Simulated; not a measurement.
# H_i (bond centre, by I) in NaI (Fm-3m), charge +1, part 2 of 2

Aim: the structure, spin and electronic states of H_i (bond centre, by I) in NaI (Fm-3m) with charge +1. The model is a cell of 54 host atoms with 1 H put in.

Plane-wave PAW DFT, PBEsol; relaxation and single points of a defect supercell at fixed charge in a uniform background.

So far. Step 2 (Relaxing the atoms, PBEsol): Among the atoms that came to bonding distance: I34–H55 1.93 Å (from 3.58).

## (3) Single point

Level of this step: plane-wave PAW DFT, PBEsol; single point of a charged defect supercell on the structure relaxed with PBEsol; PAW set soft_1.

Defect states can disperse in a cell of this size, so the energy is taken again at a 2×2×2 shifted mesh, on the relaxed structure. This run also reports how far each state near the gap is spread.

The sampling is now a 2×2×2 shifted mesh.

qp1.point/input.yaml reads:

```yaml
crystal:
  checkpoint: "../qp1.relax.run"
  host: checkpoint
total_charge: 1
basis:
  ecutwfc: 420
  xc_grid: 2
hamiltonian:
  xc: pbesol
  pseudopotentials: { kind: paw, paw: { folder: soft_1 }, xc_functional: pbe }
kpoints:
  mp_grid: { grid: [2, 2, 2], shift: [0.5, 0.5, 0.5] }
scf:
  occupations: { method: fermi_dirac, width: 0.01 }
  max_iter: 80
output:
  forces: true
  eigenvalues: true
  charged_corrections:
    epsilon: 3.48
    static_epsilon: 7.34
    defect_position: [0.41715, 0.58285, 0.58285]
  eigenstates: { localisation: true }
  populations: true
  band_densities: [{ bands: [v1, v1] }, { bands: [c1, c1] }]
  write_density: true
  write_potential: true
  volumetric_format: npy
checkpoint:
  read: "../qp1.relax.run"
  write: "../qp1.point.run"
  compress: false
  write_wavefunctions: false
  write_every: 100000
```

Command:

```
dft run input.yaml --threads 4 --pin off --max-ram 15073MiB --backend cpu --events-out ev --progress --plain --runs-dir out
```

Numbers of over 12 decimals in the logs are rounded to 6 here.

Output:

```text
[...]
Warning: at least one further symmetry operation maps every atom of the structure, as the run holds it, onto an atom to within 3.18e-5 (fractional), and is not used: no operation is sought that the atoms, as the run holds them, miss by more than 2.00e-5, [...]
crystal.checkpoint: the structure is that of <dir>, a `relax` run, at its step 16: its result, under pbesol at a charge of 1 e; 55 atoms read, 0 with a starting moment; crystal.structure_sha256 for this input is
[...]
Crystal: 55 atoms, lattice volume = 1771.634 Å³
Basis set: ecut = 420 eV, 34621 PW (Γ), exchange–correlation on 192×192×192 points (8 copies of the dense FFT grid, shifted against one another)
Bands: 422, of which v1, the nominal top of the filled ones, is band 351 counted from 1 (350 counted from 0)
Symmetry: 1 space group operations
[...]
k-points: 4 of 8 (time reversal used)
[...]
Stability of the state it starts from, as read at its close in the unpolarized treatment: not read negative (Ritz values of 1 − χ₀K, real part plus size of imaginary part, from 1.1 to 1.4, by its mixing steps under no symmetry)
[...]
iter 1 solved again at ethr=9.13e-7 eV; its pass at ethr=3.10e-3 eV (dr2=6.41e-3 eV) is discarded
[...]
SCF iter   6: F=-240610.234380 eV  HF=-240610.234380 eV  |F-HF|=7.74e-9  |Δ(HF+E_count)|=   1.00e-7  Δρ=7.98e-7  dr2=2.10e-8  ethr=1.42e-11  ⟨swp⟩=18.5  Hψ=13497  notcnv=0
SCF 1 converged in 6 iterations: F = -240610.234380 eV  dr2 = 2.10e-8
[...]
SCF converged after 6 iterations
Free energy (F): -240610.234380 eV
[...]
Internal energy: -240610.234380 eV  (E = F + TS)
E sigma→0 (E₀):  -240610.234380 eV
Fermi energy:    5.000372 eV
[...]
--- Forces (eV/Å), atoms counted from 1 ---
  atom   1  Na     0.00046882     0.00015899     0.00040775
  atom   2  I      0.00149518     0.00021608     0.00158096
  [... 9 atoms left out ...]
  atom  12  I      0.00405981     0.00195519     0.00489691
  [... 3 atoms left out ...]
  atom  16  I     -0.00119979    -0.00212696    -0.00021803
  [... 11 atoms left out ...]
  atom  28  I     -0.02115075    -0.01471669    -0.02118264
  atom  29  Na     0.00072229     0.00043363     0.00365116
  atom  30  I     -0.00012499     0.00196152     0.00136301
  [... 2 atoms left out ...]
  atom  33  Na     0.00022335     0.00040056     0.00017954
  atom  34  I      0.02411592     0.01405034     0.02409727
  atom  35  Na    -0.00196312     0.00008213     0.00122493
  [... 11 atoms left out ...]
  atom  47  Na    -0.00010756    -0.00014314    -0.00018491
  [... 7 atoms left out ...]
  atom  55  H      0.00096653     0.00007143     0.00078647
  max |Σ_I F_I| component: 4.39e-6 eV/Å
--- Charged-cell corrections in eV (Makov–Payne, q = +1.000 e, ε = 3.480 of the electrons, 7.340 with the ions) ---
[...]
E_corr1          = +0.493845  (monopole, q²α_M/2εL)
  F Makov-Payne    = n/a  (the rows are of the electrons' constant alone; dft place-levels tells what screens the charge)
[...]
--- Band table (eV) ---
[...]
[... further k-points left out ...]
--- Löwdin populations: 55 sites ---
  site symbol       q [e]
     0     Na      8.3872
     1      I     17.5603
  [... 9 atoms left out ...]
    11      I     17.5572
  [... 3 atoms left out ...]
    15      I     17.5644
  [... 11 atoms left out ...]
    27      I     17.2417
    28     Na      8.3814
    29      I     17.5644
  [... 2 atoms left out ...]
    32     Na      8.3871
    33      I     17.2419
    34     Na      8.3832
  [... 11 atoms left out ...]
    46     Na      8.3874
  [... 7 atoms left out ...]
    54      H      0.9727
  spilling = 0.001647 (of n_electrons = 702.000000)
--- Band densities, each state counted as filled ---
  window                                       electrons  max residual (eV)  cut levels
  bands: [v1, v1]                               2.000000             3.2e-9           0
  bands: [c1, c1]                               2.000000             4.8e-4           0
```

The job ended after 4.1 min (4 threads of Arm Neoverse V1, shared host; peak memory 11 GiB; 16 min of CPU time).

Under PBEsol at a 2×2×2 shifted mesh the largest force component on this structure is 0.02 eV/Å.

States next to the filling edge at the first k-point, on the run's own zero (eigenstates.tsv). The participation number counts the atoms that a state is spread over, of 55; bands count from 0.

| spin | band | energy (eV) | occupation | participation | largest share on | share |
| --- | --- | --- | --- | --- | --- | --- |
| both | 345 | 3.071 | 2.00 | 27.7 | I24 | 0.05 |
| both | 346 | 3.080 | 2.00 | 23.2 | I54 | 0.07 |
| both | 347 | 3.133 | 2.00 | 27.9 | I42 | 0.06 |
| both | 348 | 3.142 | 2.00 | 28.0 | I8 | 0.05 |
| both | 349 | 3.267 | 2.00 | 28.2 | I48 | 0.06 |
| both | 350 | 3.269 | 2.00 | 29.6 | I48 | 0.04 |
| both | 351 | 6.729 | 0.00 | 7.0 | H55 | 0.23 |
| both | 352 | 7.226 | 0.00 | 48.6 | I28 | 0.04 |
| both | 353 | 8.123 | 0.00 | 29.9 | H55 | 0.07 |
| both | 354 | 8.149 | 0.00 | 50.9 | Na35 | 0.03 |
| both | 355 | 8.236 | 0.00 | 40.8 | Na35 | 0.05 |

Under PBEsol at the first k-point of a 2×2×2 shifted mesh, the highest filled state is spread over 30 of 55 atoms, and the lowest empty one, 3.46 eV above it, is spread over 7 of 55 atoms.

Löwdin populations of the atoms near the centre, and their excess over far atoms of the same element, which can also hold differences between inequivalent host sites (the log counts sites from 0):

| atom | distance from the centre (Å) | electrons | excess |
| --- | --- | --- | --- |
| I28 | 1.37 | 17.242 | -0.318 |
| H55 | 1.57 | 0.973 | - |
| Na35 | 1.93 | 8.383 | -0.001 |
| I34 | 3.23 | 17.242 | -0.318 |
| I30 | 3.56 | 17.564 | 0.004 |
| I16 | 3.57 | 17.564 | 0.004 |
| Na33 | 3.66 | 8.387 | 0.003 |
| Na47 | 3.66 | 8.387 | 0.003 |

Smooth density of the highest filled band in the ac plane at fractional y = 0.583, through the centre.

Values in units of 1e-3 Å⁻³, 13 rows by 16 columns, each cell a mean:
```
0.4 0.4 0.1 0.1 0.1 0.3 0.7 0.2 0.0 0.0 0.2 0.7 0.5 0.1 0.1 0.1
1.6 3.4 0.9 0.0 0.1 1.0 4.0 2.4 0.2 0.0 0.4 3.2 4.3 0.9 0.1 0.1
1.1 5.3 4.6 1.0 0.1 0.4 2.7 3.8 1.9 0.4 0.2 2.1 7.1 5.6 1.5 0.2
0.1 1.2 3.0 2.0 0.4 0.0 0.2 1.0 1.9 0.9 0.1 0.2 1.9 4.2 2.6 0.5
0.2 0.3 0.2 0.3 0.1 0.0 0.1 0.1 0.2 0.2 0.1 0.2 0.1 0.3 0.4 0.1
1.1 2.4 0.9 0.0 0.0 0.1 0.7 0.5 0.0 0.0 0.2 1.3 1.3 0.2 0.0 0.1
0.6 3.1 3.2 1.0 0.1 0.1 0.6 0.5 0.3 0.1 0.1 1.2 3.1 2.2 0.5 0.1
0.1 1.1 4.6 4.4 0.9 0.1 0.1 0.4 1.0 0.5 0.1 0.2 2.0 5.0 2.6 0.3
0.1 0.1 0.6 1.2 0.5 0.1 0.1 0.0 0.1 0.1 0.0 0.0 0.2 0.8 0.9 0.2
1.2 1.6 0.3 0.0 0.0 0.7 1.8 0.7 0.0 0.0 0.2 0.8 0.4 0.0 0.0 0.1
2.1 6.5 2.9 0.4 0.1 0.9 4.9 3.7 0.7 0.1 0.3 2.4 3.6 0.7 0.1 0.1
0.6 4.1 7.2 4.0 0.6 0.2 1.5 3.2 3.5 1.3 0.2 1.2 5.3 4.9 1.5 0.2
0.0 0.4 1.9 2.5 0.8 0.1 0.1 0.4 1.2 1.0 0.2 0.1 0.9 2.0 1.4 0.3
```
Columns run along a (13.6 Å), rows up along c (13.6 Å).

Smooth density of the lowest empty band in the ac plane at fractional y = 0.583, through the centre.

Ten steps, logarithmic in the rise over the least value, from '0' (0.000 Å⁻³) to '9' (0.065 Å⁻³), each cell a mean:
```
00000000000000000000000000000000000000
00000000000000000000000000000000000000
00000000000000000000000000000000000000
00000000000000000000000000000000000000
00000000000000000000000000000000000000
00000000000000000000000000000000000000
00000000000000000000000000000000000000
00000000000011000000000000000000000000
00000000000012210122100000000000000000
00000000000023554335431000000000000000
11000000000013678755664200000000000000
11110000000002589986565320000000000001
11211001000000258999753221000000000000
01111000000000014789975200000000000000
00111000000000000256765310000000000000
00000000000000000002333321000000000000
00000000000000000000001110000000000000
00000000000000000000000000000000000000
00000000000000000000000000000000000000
00000000000000000010000000000000000000
00000000000000000000000000000000000000
00000000000000111110000000000000000000
00000000000000011121100000000000000000
00000000000000001111100000000000000000
```
Columns run along a (13.6 Å), rows up along c (13.6 Å).

Electrostatic potential energy in the ac plane at fractional y = 0.583, through the centre. With pseudopotentials it is smooth inside the atoms' cores, unlike the true potential.

Ten even steps from '0' (-12 eV) to '9' (9 eV), each cell a mean:
```
87788999999998788899999998877899999999
99888999999999888999999999988899999999
99877899999999877789999999987788999999
99753468999999863137899999986335799999
99862036888888873002689999987300479999
88886556787777887523688887888753478888
67788888888766788888888876567888888887
76788999999877788999999987557899999987
87788999999988888999999998777899999999
99888999999999888889999999988899999999
99877899999999863346899999987788999999
99752258999999840000479999985224799999
99861004799999872000058999986200378999
88886434788888887410147888888642368888
67788888888877788887678887778887788887
76778999999877778999999987667889999988
88788999999988888999999998776789999999
99888999999999888999999999888889999999
99877899999999877789999999988788999999
99752258999999863126899999987546899999
99851005899999974001689999987401479999
88886335788888888643688888888753478888
67788888888876788888888877778888888887
76778999999876678999999987667899999988
```
Columns run along a (13.6 Å; values clipped at the 3rd and 97th percentile), rows up along c (13.6 Å).

From the caveats of place-levels on the PBEsol run of this state at a 2×2×2 shifted mesh, each cut to its opening words:

- charge +1: it parts from the run at its places by a charge that spreads by about 3.4 Å along one vector (1.9 Å or more is wide), by its potential at epsilon 3.48, taken [...]
- charge +1: its alignment with the host at atomic sites is doubtful: the cell is too small to show whether the defect's potential has decayed: take a larger one
- charge +1: the far atoms show a dipole or second moment of the defect's charge, for which the correction takes or leaves out 0.064 eV: further moments aren't read, and [...]

## (4) Results

| Property | Result |
| --- | --- |
| charge | +1 |
| total moment | none, the run has no spin polarisation |
| energy gained in the first finished relaxation of this state as set up | 1.78 eV, from the start as set up |
| largest displacement from the places given at the start | 1.57 Å |
| neighbours of H55 | I 1.93, I 1.93, Na 2.68, Na 2.68, I 3.91, I 3.91, I 3.91, I 3.91 Å |
| highest filled state at the first k-point | spread over 30 of 55 atoms |
| lowest empty state at the first k-point | 3.46 eV above it, spread over 7 of 55 atoms |

In words: At charge +1 the cell relaxes by 1.78 eV from its start (a figure that depends in part on that start) in its first finished relaxation; after the last one (PBEsol) atoms stand up to 1.57 Å from the places given at the start; at the first k-point the highest filled state is spread over 30 of 55 atoms and the lowest empty one lies 3.46 eV above it. place-levels (PBEsol) holds charge +1 at 0 μB, and puts (+1/0) at 2.23 eV (no change of the lowest state) above the valence top, with a gap of 3.59 eV. The energy fell by 1.776 eV from the randomly displaced start; against the sites as typed, H55 ends farthest off, by 1.57 Å, once the mean shift is taken out. H55 ends 1.57 Å from where it was put, so the defect's name tells the start alone. Against a neutral run at the same places, place-levels reads the difference in charge as wide (3.38 Å where it is widest against the cell, wide from 1.92 Å); the carrier so read can be that of either run. Limits: PBEsol makes the gap too small and tends to spread out bound carriers; spin–orbit coupling, which can matter with heavy atoms, is left out.

[Logs are printed without paths, hosts, clocks, repeated set-up lines and the standing remarks that a program may print on its own settings, such as how far it seeks lower states.]

[Hosts, paths, dates, database ids (printed as entryN), source tags and the programs' standing remarks are cut or masked in the printed files.]

[A defect's name tells the site on which it was built; relaxed atoms can leave that site.]

[For some hosts the program warned that the k-mesh of the response run may be too coarse for force constants and the static dielectric constant; such warnings are not shown here.]
